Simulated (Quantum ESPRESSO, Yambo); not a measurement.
Related calculations, starting from BAs (F-43m).

It takes space group F-43m (No. 216, cubic). The conventional cell has a = 4.777 Å, b = 4.777 Å, c = 4.777 Å, α = 90.00°, β = 90.00°, γ = 90.00°. Nearest to B lie 4 As at 2.07 Å. Nearest to As lie 4 B at 2.07 Å. Farther neighbours are not listed.

```xyz
2
Lattice="0.0000 2.3885 2.3885 2.3885 0.0000 2.3885 2.3885 2.3885 0.0000" Properties=species:S:1:pos:R:3 pbc="T T T"
B     0.0000    0.0000    0.0000
As    1.1942    1.1942    1.1942
```

The cell and positions come from the Crystallography Open Database and are kept as given unless a step says otherwise.

G0W0 on PBE (4×4×4 mesh, Godby-Needs plasmon pole) with the bands raised and the other setting held. Program: Yambo 5.3.0.

```tsv
run	1000 / bands	G0W0 gap (eV)
334 bands, screening to 210.9 eV	2.994	2.026
243 bands, screening to 210.9 eV	4.115	2.015
94 bands, screening to 210.9 eV	10.64	1.952
53 bands, screening to 210.9 eV	18.87	1.881
31 bands, screening to 210.9 eV	32.26	1.820
```

Question: Fit the values against 1000 / bands by a straight line and predict the withheld run, 162 bands, screening to 210.9 eV (1000 / bands = 6.173). How good is the prediction?

Least squares: the means are x = 13.77 and y = 1.939 eV; Σ(x − x̄)(y − ȳ) = -4.204 and Σ(x − x̄)² = 586.9, so the slope is -0.007163.

G0W0: 2.037 −0.00716 x eV, with an r.m.s. residual of 0.013 eV. It predicts 1.993 eV; the run gave 1.995 eV, a miss of +0.002 eV, 1 % of the range of the series. The miss is well under the scatter of the fit, which is partly luck.

With all rows in place the slope between neighbours lies between -0.009753 and -0.004517, so the series is no line and its intercept is not to be trusted; the two rows nearest to it give 2.054 eV.

Bands and cutoff are coupled, so one setting never gives the basis limit.

Limits: not at the basis limit; no spin-orbit coupling; coarse k mesh.

Wall times in the study that this comes from, which may hold more runs than are used here (PBE, BAs, 2 atoms, cutoff 100 Ry), all on 4 MPI ranks of Arm Neoverse V1, shared host:

| program | run | k-mesh | bands | wall time |
| --- | --- | --- | --- | --- |
| Quantum ESPRESSO's pw.x | SCF | 8×8×8 | – | 11 s |
| Quantum ESPRESSO's pw.x | states at fixed density | 4×4×4 | 334 | 31 s |

Each time is that of one step. Some steps read the files of earlier runs, which need not all be listed here.

[Paths, hosts, dates, memory and timing lines, banners, echoed tables and standing remarks are left out of the program output.]

[Logs are printed without paths, hosts, clocks, repeated set-up lines and the standing remarks that a program may print on its own settings, such as how far it seeks lower states.]

[Runs of the session that timed out or met a known fault of the program may be left out.]

[Hosts, paths, dates, database ids (printed as entryN), source tags and the programs' standing remarks are cut or masked in the printed files.]

[This study's Quantum ESPRESSO runs used version 7.5.]
